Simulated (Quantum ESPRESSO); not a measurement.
## CaF2 (Fluorite): a worked LO-TO splitting

Wanted: the LO mode of CaF2 (Fluorite) from the TO mode and the field response.

Main program and level: Quantum ESPRESSO 7.5; DFT LDA, scalar-relativistic, plane waves, PseudoDojo norm-conserving pseudopotentials.

## Step 1: The relaxed structure

Symmetry: Fm-3m, No. 225, cubic system. Conventional cell: a = 5.320 Å, b = 5.320 Å, c = 5.320 Å, α = 90.00°, β = 90.00°, γ = 90.00°. Nearest to Ca lie 8 F at 2.30 Å. Nearest to F lie 4 Ca at 2.30 Å. Farther neighbours and most contacts between anions are not listed.

This is the cell after its relaxation at this level of theory, not the database cell from which that began.

## Step 2: What the response run gave

A linear-response run on the relaxed cell, with the response to an electric field; only its zone-centre results are used. Cutoff 92 Ry, k mesh 8×8×8.

Output:

```text
[banners, grids, parts of the stress and lines that vanish by symmetry left out]
Program PHONON v.7.5
     Reading xml data from directory:

[...]
Exchange-correlation= PW
                           (   1   4   0   0   0   0   0)
[...]
kinetic-energy cut-off    =      92.0000  Ry
     charge density cut-off    =     368.0000  Ry
     convergence threshold     =      1.0E-18
[...]
Exchange-correlation= PW
                           (   1   4   0   0   0   0   0)
[...]
q = (   0.0000000   0.0000000   0.0000000 )
     49 Sym.Ops. (with q -> -q+G )
     G cutoff =  471.1392  (  30395 G-vectors)     FFT grid: ( 45, 45, 45)
     number of k points=    29
[...]
Mode symmetry, O_h (m-3m)  point group:
[...]
Dielectric constant
[...]
End of electric fields calculation
          Dielectric constant in cartesian axis
          (       2.364581655       0.000000000       0.000000000 )
          (       0.000000000       2.364581655      -0.000000000 )
          (       0.000000000      -0.000000000       2.364581655 )
          Effective charges (d Force / dE) in cartesian axis without acoustic sum rule applied (asr)
           atom    1  Ca    Mean Z*:        2.38211
      Ex  (        2.38211        0.00000        0.00000 )
      Ey  (       -0.00000        2.38211       -0.00000 )
      Ez  (        0.00000       -0.00000        2.38211 )
           atom    2  F     Mean Z*:       -1.19095
      Ex  (       -1.19095       -0.00000       -0.00000 )
      Ey  (       -0.00000       -1.19095       -0.00000 )
      Ez  (       -0.00000       -0.00000       -1.19095 )
           atom    3  F     Mean Z*:       -1.19095
      Ex  (       -1.19095       -0.00000       -0.00000 )
      Ey  (       -0.00000       -1.19095        0.00000 )
      Ez  (       -0.00000        0.00000       -1.19095 )
          Effective charges Sum: Mean:        0.00020
[...]
Effective charges (d Force / dE) in cartesian axis with asr applied:
           atom    1  Ca    Mean Z*:        2.38204
[...]
atom    2  F     Mean Z*:       -1.19102
[...]
atom    3  F     Mean Z*:       -1.19102
[...]
Representation #   1 modes #   1   2   3
[...]
End of self-consistent calculation
     Convergence has been achieved
     Representation #   2 modes #   4   5   6
[...]
End of self-consistent calculation
     Convergence has been achieved
     Representation #   3 modes #   7   8   9
[...]
End of self-consistent calculation
     Convergence has been achieved
[...]
Dielectric constant in cartesian axis
          (       2.364581655       0.000000000       0.000000000 )
          (       0.000000000       2.364581655      -0.000000000 )
          (       0.000000000      -0.000000000       2.364581655 )
          Effective charges (d Force / dE) in cartesian axis without acoustic sum rule applied (asr)
           atom    1  Ca    Mean Z*:        2.38211
      Ex  (        2.38211        0.00000        0.00000 )
      Ey  (       -0.00000        2.38211       -0.00000 )
      Ez  (        0.00000       -0.00000        2.38211 )
           atom    2  F     Mean Z*:       -1.19095
      Ex  (       -1.19095       -0.00000       -0.00000 )
      Ey  (       -0.00000       -1.19095       -0.00000 )
      Ez  (       -0.00000       -0.00000       -1.19095 )
           atom    3  F     Mean Z*:       -1.19095
      Ex  (       -1.19095       -0.00000       -0.00000 )
      Ey  (       -0.00000       -1.19095        0.00000 )
      Ez  (       -0.00000        0.00000       -1.19095 )
          Effective charges Sum: Mean:        0.00020
[...]
Effective charges (d Force / dE) in cartesian axis with asr applied:
           atom    1  Ca    Mean Z*:        2.38204
[...]
atom    2  F     Mean Z*:       -1.19102
[...]
atom    3  F     Mean Z*:       -1.19102
[...]
q = (    0.000000000   0.000000000   0.000000000 )
[...]
freq (    1) =      -0.083369 [THz] =      -2.780887 [cm-1]
     freq (    2) =      -0.083369 [THz] =      -2.780887 [cm-1]
     freq (    3) =      -0.083369 [THz] =      -2.780887 [cm-1]
     freq (    4) =       8.358694 [THz] =     278.816035 [cm-1]
     freq (    5) =       8.358694 [THz] =     278.816035 [cm-1]
     freq (    6) =       8.358694 [THz] =     278.816035 [cm-1]
     freq (    7) =      10.180014 [THz] =     339.568714 [cm-1]
     freq (    8) =      10.180014 [THz] =     339.568714 [cm-1]
     freq (    9) =      10.180014 [THz] =     339.568714 [cm-1]
[...]
Mode symmetry, O_h (m-3m)  point group:
     freq (   1-   3) =         -2.8  [cm-1]   --> T_1u G_15  G_4- I
     freq (   4-   6) =        278.8  [cm-1]   --> T_1u G_15  G_4- I
     freq (   7-   9) =        339.6  [cm-1]   --> T_2g G_25' G_5+ R

   JOB DONE.
```

```
                       quantity   value
             cell volume Ω (Å³)  37.651
                 mass of Ca (u)  40.078
                  mass of F (u)  18.998
     Born charge of Ca, raw (e)   2.382
      Born charge of F, raw (e)  -1.191
                             ε∞   2.365
ω(TO) after the sum rule (cm⁻¹)   278.8
```

## Step 3: The calculation

The charges must sum to zero over the cell; taking off their mean, 0.000 e, leaves Z* = 2.382 e on Ca. In the polar mode Ca moves against the two F, so the reduced mass is μ = 40.08 × 38.00 / 78.07 = 19.505 u.

A longitudinal wave builds up a field that adds to the restoring force: ω(LO)² = ω(TO)² + 4π Z*² / (μ Ω ε∞), in Hartree atomic units. With μ = 35555 electron masses and Ω = 254.08 bohr³ the second term is 3.3380e-06 Ha², or 160787 cm⁻² (1 Ha = 219474.6 cm⁻¹).

So ω(LO) = √(77746 + 160787) = 488.4 cm⁻¹, and by the Lyddane-Sachs-Teller relation ε₀ = ε∞ (ω(LO)/ω(TO))² = 7.25.

## Step 4: Check against the program

The analysis program adds the same non-analytic term to the full matrix, here for q along (1 0 0).

Output:

```text
[banners, grids, parts of the stress and lines that vanish by symmetry left out]
[banner, memory and clock lines left out]
Program DYNMAT v.7.5

     Reading Dynamical Matrix from file g.dyn
     ...Force constants read
     ...epsilon and Z* read

     Polarizability (A^3 units)
     multiply by 0.687351 for Clausius-Mossotti correction
         4.088554    0.000000    0.000000
         0.000000    4.088554   -0.000000
         0.000000   -0.000000    4.088554

     IR activities are in (D/A)^2/amu units

# mode   [cm-1]    [THz]      IR
    1     -0.00   -0.0000    0.0000
    2     -0.00   -0.0000    0.0000
[...]
8    339.59   10.1806    0.0000
    9    488.40   14.6418    6.7116

[end of the log left out, with the tail of the file of modes that dynmat.x writes under the same name]
```

ε₀ comes from the program's run without a direction of q.

```
    quantity  by hand  program
ω(LO) (cm⁻¹)    488.4    488.4
          ε₀     7.25     7.25
```

## Step 5: What came out

```json
{
  "TO mode": "278.8 cm⁻¹",
  "LO mode": "488.4 cm⁻¹",
  "static dielectric constant": "7.255"
}
```

**Reading.** The LO mode of CaF2 (Fluorite) lies at 488 cm⁻¹, 210 cm⁻¹ above the TO mode; the formula meets the program within 0.1 cm⁻¹, as it must for a cubic crystal with one polar mode. ω(LO)² − ω(TO)² goes with Z*²/ε∞: an error of 5 % in ε∞ would move the LO mode by 7.9 cm⁻¹, and semilocal functionals tend to overestimate ε∞. These are harmonic values at zero temperature, at the volume of this functional, for the structure held cubic; stability elsewhere in the zone is no part of this calculation.

Wall times in the study that this comes from, which may hold more runs than are used here (LDA, CaF2, 3 atoms, k-mesh 8×8×8, cutoff 92 Ry), on shared hosts:

| program | run | hardware | runs | wall time |
| --- | --- | --- | --- | --- |
| Quantum ESPRESSO's pw.x | SCF | 4 MPI ranks of Arm Neoverse V1 | 1 | 14 s |
| Quantum ESPRESSO's ph.x | phonons by linear response | 4 MPI ranks of Arm Neoverse V1 | 1 | 4.6 min |
| Quantum ESPRESSO's dynmat.x | zone-centre modes, IR and Raman | 1 thread of Arm Neoverse V1 | 2 | 0.46 s each |

Each time is that of one step. Some steps read the files of earlier runs, which need not all be listed here.

[Host names and launcher messages were left out of these logs when they were recorded.]

[Logs are printed without paths, hosts, clocks, repeated set-up lines and the standing remarks that a program may print on its own settings, such as how far it seeks lower states.]

[Hosts, paths, dates, database ids (printed as entryN), source tags and the programs' standing remarks are cut or masked in the printed files.]
